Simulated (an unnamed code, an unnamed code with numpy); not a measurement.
# Ga2O3: Seebeck coefficient, 900 K against p-type doping, fitted and tested on a withheld row

System: Ga2O3, 4 Ga and 6 O in the cell, space group Cmcm. Cell as run: a = 4.843, b = 4.843, c = 7.149 Å, angles 90.0, 90.0, 146.5°, 10 atoms. From the study “Band extrema and thermoelectric coefficients of Ga2O3”.

Method: DFT PBEsol, scalar-relativistic, plane waves, PAW; PAW set soft_1 (unnamed code). Settings shared by all rows: cutoff 600 eV. Semilocal functionals usually give gaps that are too small, and light masses that are too light along with them. Spin–orbit coupling is left out, which can shift and split bands of the heavier elements.

Boltzmann transport in rigid bands with a constant relaxation time, without phonon drag. Mean of the diagonal.

Results; the value marked ? is withheld:

```csv
p-type doping (cm⁻³),"Seebeck coefficient, 900 K (μV/K)"
1.000e17,?
1.000e18,788.6
3.000e18,695.6
1.000e19,592.1
3.000e19,497.7
1.000e20,394.9
3.000e20,302.7
1.000e21,206.7
```

Q: What Seebeck coefficient, 900 K should the row at p-type doping = 1.000e17 cm⁻³ hold? Fit a suitable law to the other rows.

**Law.** For a non-degenerate semiconductor the Seebeck coefficient moves by (k/e) ln 10 = 198 μV/K for each decade of carriers, a straight line in log10 n. Only rows with |S| over 200 μV/K (a picked bound, near the onset of degeneracy) and past any maximum of |S| are used. In symbols, S = c0 + c1 log10 n, with Seebeck coefficient, 900 K in μV/K.

**Fit.** Least squares on 7 rows: the means are 19.4901 for log10 n and 496.9 for the value; the sums about the means are Sxx = 7.00091 and Sxy = -1364.47. So c1 = Sxy/Sxx = -194.899 and c0 = 496.9 − c1 × 19.4901 = 4295.52.

```csv
p-type doping (cm⁻³),log10 n,computed,fit,computed − fit
1.000e18,18,788.6,787.34,1.26
3.000e18,18.477,695.6,694.37,1.23
1.000e19,19,592.1,592.44,-0.34
3.000e19,19.477,497.7,499.47,-1.77
1.000e20,20,394.9,397.54,-2.64
3.000e20,20.477,302.7,304.57,-1.87
1.000e21,21,206.7,202.64,4.06
```

The slope is -195 μV/K a decade, 98 % of the non-degenerate 198.

**Prediction.** At p-type doping = 1.000e17 cm⁻³, log10 n = 17, so the law predicts 982.24 μV/K. The computed value is 830.8 μV/K, 151.44 below the prediction (15.4 % of it). The row lies beyond the fitted rows, so this is an extrapolation. The miss is 69 times the rms residual of the fit, 2.18.

So the prediction fails: the law follows the fitted rows but not this one.

Measured cost of this study's runs, whether or not they are used above (unnamed code, PBEsol, Ga2O3, 10 atoms, cutoff 600 eV), all on 8 threads of Arm Neoverse V1, shared host:

| run | k-mesh | dense mesh | runs | wall time |
| --- | --- | --- | --- | --- |
| SCF | 6×6×4 | – | 1 | 3.4 s |
| cell relaxation | 8×8×4 | – | 2 | 19 to 40 s each |
| SCF, dense-mesh levels and bands, from a saved state | 8×8×4 | 12×12×6 | 1 | 16 s |
| SCF and states at listed k-points, from a saved state | 8×8×4 | – | 3 | 5.6 to 11 s each |

Each time is that of one step. Some steps read the files of earlier runs, which need not all be listed here.

[Launcher and loader lines and one remark on files are left out of these logs.]

[Logs are printed without paths, hosts, clocks, repeated set-up lines and the standing remarks that a program may print on its own settings, such as how far it seeks lower states.]

[Hosts, paths, dates, database ids (printed as entryN), source tags and the programs' standing remarks are cut or masked in the printed files.]
